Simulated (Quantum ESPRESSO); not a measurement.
## Magnetic state of PrO2 from several starts

Does PrO2 prefer parallel or opposed moments, or none?

Main program and level: Quantum ESPRESSO 7.5; PBE with U = 6 eV on Pr f (atomic projectors); plane waves with SSSP 1.3 efficiency PBE potentials, no spin-orbit coupling.

Most raw output is cut from this account.

The database entry behind the starting cell differs from later determinations by our own check (0.1 to 0.3 % short, probably kX units), so it need not match the best structure at ambient conditions.

## (1) The structure

The structure is cubic, space group Fm-3m (No. 225). The conventional cell has a = 5.381 Å, b = 5.381 Å, c = 5.381 Å, α = 90.00°, β = 90.00°, γ = 90.00°. Pr has 8 O at 2.33 Å nearest. Nearest to O lie 4 Pr at 2.33 Å. Farther neighbours and most contacts between anions are not listed.

The cell comes from the Crystallography Open Database.

## (2) Run 1, typed as ferro +

The signs are those of the starting moments on the seeded atoms, the atoms that are given a moment.

Input file pw.in:

```
&CONTROL
  calculation = 'scf'
  prefix = 'pwscf'
  outdir = './tmp'
  pseudo_dir = './pseudo'
  disk_io = 'nowf'
/
&SYSTEM
  ibrav = 0
  celldm(1) = 8
  nat = 3
  ntyp = 2
  ecutwfc = 55
  ecutrho = 440
  nbnd = 21
  occupations = 'smearing'
  smearing = 'fd'
  degauss = 0.00734986
  nspin = 2
  starting_magnetization(1) = 0.1538
  starting_magnetization(2) = 0
/
&ELECTRONS
  conv_thr = 6d-09
  electron_maxstep = 150
  mixing_beta = 0.3
/
ATOMIC_SPECIES
Pr    140.9077 Pr.paw.z_13.atompaw.wentzcovitch.v1.2.upf
O      15.9990 O.pbe-n-kjpaw_psl.0.1.UPF
CELL_PARAMETERS alat
   0.0000000000000    0.6355385172882    0.6355385172882
   0.6355385172882    0.0000000000000    0.6355385172882
   0.6355385172882    0.6355385172882    0.0000000000000
ATOMIC_POSITIONS crystal
Pr      0.0000000000    0.0000000000    0.0000000000
O       0.2500000000    0.2500000000    0.2500000000
O       0.7500000000    0.7500000000    0.7500000000
K_POINTS automatic
8 8 8 0 0 0
HUBBARD {atomic}
U Pr-4f 6.0000
```

Started as:

```sh
$ OMP_NUM_THREADS=1 mpirun -n 2 pw.x -nk 2 -in pw.in > pw.out
```

Wall time 47 s (2 MPI ranks of AMD EPYC 9R45, shared host); peak memory 0.57 GiB.

Spin moment in the atom's sphere by atom:

| atom | spin moment in the atom's sphere (μB) |
| --- | --- |
| Pr1 | 1.54 |
| O2 | -0.32 |
| O3 | -0.32 |

Numbers from this step:

| Item | Value |
| --- | --- |
| smearing term TS | 0.09402 eV |
| magnetization | 1 μB |
| absolute magnetization | 2.296 μB |
| final state | ferromagnetic |

## (3) Run 2, typed as antiferro q=(0,0,1/2) +−

This order needs a doubled cell of 6 atoms. The wavevector q is in fractions of the reciprocal vectors of the crystal's primitive cell, as the cells of these inputs are built from it; moments change sign between cells as cos(2π q·R).

Input file pw.in:

```
&CONTROL
  calculation = 'scf'
  prefix = 'pwscf'
  outdir = './tmp'
  pseudo_dir = './pseudo'
  disk_io = 'nowf'
/
&SYSTEM
  ibrav = 0
  celldm(1) = 8
  nat = 6
  ntyp = 3
  ecutwfc = 55
  ecutrho = 440
  nbnd = 35
  occupations = 'smearing'
  smearing = 'fd'
  degauss = 0.00734986
  nspin = 2
  starting_magnetization(1) = 0.1538
  starting_magnetization(2) = -0.1538
  starting_magnetization(3) = 0
/
&ELECTRONS
  conv_thr = 1.2d-08
  electron_maxstep = 150
  mixing_beta = 0.3
/
ATOMIC_SPECIES
Pr1   140.9077 Pr.paw.z_13.atompaw.wentzcovitch.v1.2.upf
Pr2   140.9077 Pr.paw.z_13.atompaw.wentzcovitch.v1.2.upf
O      15.9990 O.pbe-n-kjpaw_psl.0.1.UPF
CELL_PARAMETERS alat
   0.0000000000000    0.6355385172882    0.6355385172882
   0.6355385172882    0.0000000000000    0.6355385172882
   1.2710770345764    1.2710770345764    0.0000000000000
ATOMIC_POSITIONS crystal
Pr1     0.0000000000    0.0000000000    0.0000000000
Pr2     0.0000000000    0.0000000000    0.5000000000
O       0.2500000000    0.2500000000    0.1250000000
O       0.2500000000    0.2500000000    0.6250000000
O       0.7500000000    0.7500000000    0.3750000000
O       0.7500000000    0.7500000000    0.8750000000
K_POINTS automatic
8 8 4 0 0 0
HUBBARD {atomic}
U Pr1-4f 6.0000
U Pr2-4f 6.0000
```

It took 15 min on 2 MPI ranks; peak memory 1.2 GiB.

Residual by cycle:

cycle, log10 residual and a bar from the least value:
```
        1        1.7 ##############################
       15        0.0 ##############
       28       -0.7 #########
       42       -1.5 #
       55       -0.9 #######
       69       -1.6 
       82       -1.6 
       96       -0.4 ###########
      109       -0.9 ######
      123       -0.9 ######
      136       -1.3 ###
      150       -1.0 ######
```

The run stopped without converging, so none of its numbers is a property of the system.

After 150 cycles the residual stands at 0.11, against 0.026 at cycle 76 and a least value of 0.015. The cap of 150 cycles in the input ended the loop.

## (4) Run 3, typed as antiferro q=(0,1/2,1/2) +−

The cell is doubled to 6 atoms to hold this order.

Edit pw.in of step 3 so:

```diff
@@ -34,13 +34,13 @@
    0.0000000000000    0.6355385172882    0.6355385172882
-   0.6355385172882    0.0000000000000    0.6355385172882
-   1.2710770345764    1.2710770345764    0.0000000000000
+   1.2710770345764    0.0000000000000    1.2710770345764
+   1.2710770345764    0.6355385172882    0.6355385172882
 ATOMIC_POSITIONS crystal
 Pr1     0.0000000000    0.0000000000    0.0000000000
-Pr2     0.0000000000    0.0000000000    0.5000000000
-O       0.2500000000    0.2500000000    0.1250000000
-O       0.2500000000    0.2500000000    0.6250000000
-O       0.7500000000    0.7500000000    0.3750000000
-O       0.7500000000    0.7500000000    0.8750000000
+Pr2     0.0000000000    0.5000000000    0.0000000000
+O       0.2500000000    0.0000000000    0.2500000000
+O       0.2500000000    0.5000000000    0.2500000000
+O       0.7500000000    0.0000000000    0.7500000000
+O       0.7500000000    0.5000000000    0.7500000000
 K_POINTS automatic
-8 8 4 0 0 0
+8 4 8 0 0 0
 HUBBARD {atomic}
```

The job ended after 17 min (2 MPI ranks; peak memory 1.2 GiB; 34 min of CPU time).

Spin moment in the atom's sphere by atom:

| atom | spin moment in the atom's sphere (μB) |
| --- | --- |
| Pr1 | 1.55 |
| Pr2 | -1.25 |
| O3 | -0.02 |
| O4 | -0.02 |
| O5 | -0.02 |
| O6 | -0.02 |

Numbers from this step:

- smearing term TS: 0.2994 eV
- magnetization: 0.235 μB
- absolute magnetization: 3.284 μB
- final state: ferrimagnetic

## (5) Start 4: no spin polarisation

Input file pw.in:

```
&CONTROL
  calculation = 'scf'
  prefix = 'pwscf'
  outdir = './tmp'
  pseudo_dir = './pseudo'
  disk_io = 'nowf'
/
&SYSTEM
  ibrav = 0
  celldm(1) = 8
  nat = 3
  ntyp = 2
  ecutwfc = 55
  ecutrho = 440
  nbnd = 20
  occupations = 'smearing'
  smearing = 'fd'
  degauss = 0.00734986
/
&ELECTRONS
  conv_thr = 6d-09
  electron_maxstep = 150
  mixing_beta = 0.3
/
ATOMIC_SPECIES
Pr    140.9077 Pr.paw.z_13.atompaw.wentzcovitch.v1.2.upf
O      15.9990 O.pbe-n-kjpaw_psl.0.1.UPF
CELL_PARAMETERS alat
   0.0000000000000    0.6355385172882    0.6355385172882
   0.6355385172882    0.0000000000000    0.6355385172882
   0.6355385172882    0.6355385172882    0.0000000000000
ATOMIC_POSITIONS crystal
Pr      0.0000000000    0.0000000000    0.0000000000
O       0.2500000000    0.2500000000    0.2500000000
O       0.7500000000    0.7500000000    0.7500000000
K_POINTS automatic
8 8 8 0 0 0
HUBBARD {atomic}
U Pr-4f 6.0000
```

The job ended after 24 s (2 MPI ranks; peak memory 0.44 GiB).

This step gave:

* smearing term TS: 0.2201 eV
* final state: non-magnetic (no spin polarisation)

## (6) The states side by side

An order is kept where moments of 0.15 μB or more survive with the typed signs; meshes match where a doubled cell samples the same k points as the first cell.

Ferrimagnetic means that a moment over 0.15 μB on a transition or rare-earth metal, induced ones included, opposes the net moment. Orders:

| start | final state | typed order kept | energy over the lowest (meV a seeded atom) | largest site moment (μB) | net moment (μB a cell of the first run) | mesh matched | CPU time (s) |
| --- | --- | --- | --- | --- | --- | --- | --- |
| ferro + | ferromagnetic | yes | 0 | 1.535 | 1 | yes | 93.35 |
| antiferro q=(0,1/2,1/2) +- | ferrimagnetic | yes | 450.9 | 1.553 | 0.1177 | yes | 2066 |
| no spin polarisation | non-magnetic | - | 1183 | 0 | 0 | yes | 47.78 |

## (7) Fillings of the first corrected shells

| start | type | spin | occupation numbers |
| --- | --- | --- | --- |
| ferro + | Pr | up | 0.021 0.021 0.021 0.131 0.576 0.576 0.576 |
| ferro + | Pr | down | 0.020 0.020 0.020 0.023 0.023 0.023 0.081 |
| antiferro q=(0,1/2,1/2) +- | Pr1 | up | 0.022 0.022 0.022 0.116 0.570 0.570 0.593 |
| antiferro q=(0,1/2,1/2) +- | Pr1 | down | 0.019 0.019 0.019 0.021 0.023 0.023 0.082 |
| antiferro q=(0,1/2,1/2) +- | Pr2 | up | 0.023 0.024 0.024 0.027 0.042 0.042 0.133 |
| antiferro q=(0,1/2,1/2) +- | Pr2 | down | 0.062 0.062 0.227 0.295 0.346 0.346 0.376 |

## (8) Summary of results

```yaml
moments_largest_by_run: 1.54, 1.55, 0 μB
spread_of_the_energies_of_the_runs_with_moments: 451 meV a seeded atom
```

In words: Under a U these runs seem to end in unlike orbital states: the fillings of their corrected shells differ, or their energies lie too far apart for exchange alone. The differences are then no exchange energies, and the ranking says little of the magnetic order. Seeding all runs from one set of occupation matrices is the usual remedy. Open 4f shells have many stationary orbital fillings, so the state need not be the lowest, and spin-only moments miss the orbital part. Energies are free energies at an electronic temperature of 1160 K, which lowers moments and differences where the moments are itinerant. Degenerate orbitals of a corrected shell are partly filled. Whether a state of lower symmetry lies under this one was not tested; under a U it often does.

[Logs and program files are shortened in this print: banners, set-up blocks, solver, clock and traceback lines can be left out without a mark of their own.]

[Logs are printed without paths, hosts, clocks, repeated set-up lines and the standing remarks that a program may print on its own settings, such as how far it seeks lower states.]

[Hosts, paths, dates, database ids (printed as entryN), source tags and the programs' standing remarks are cut or masked in the printed files.]

[Where a cell is said to come from a database of computed structures, the database is the Materials Project.]
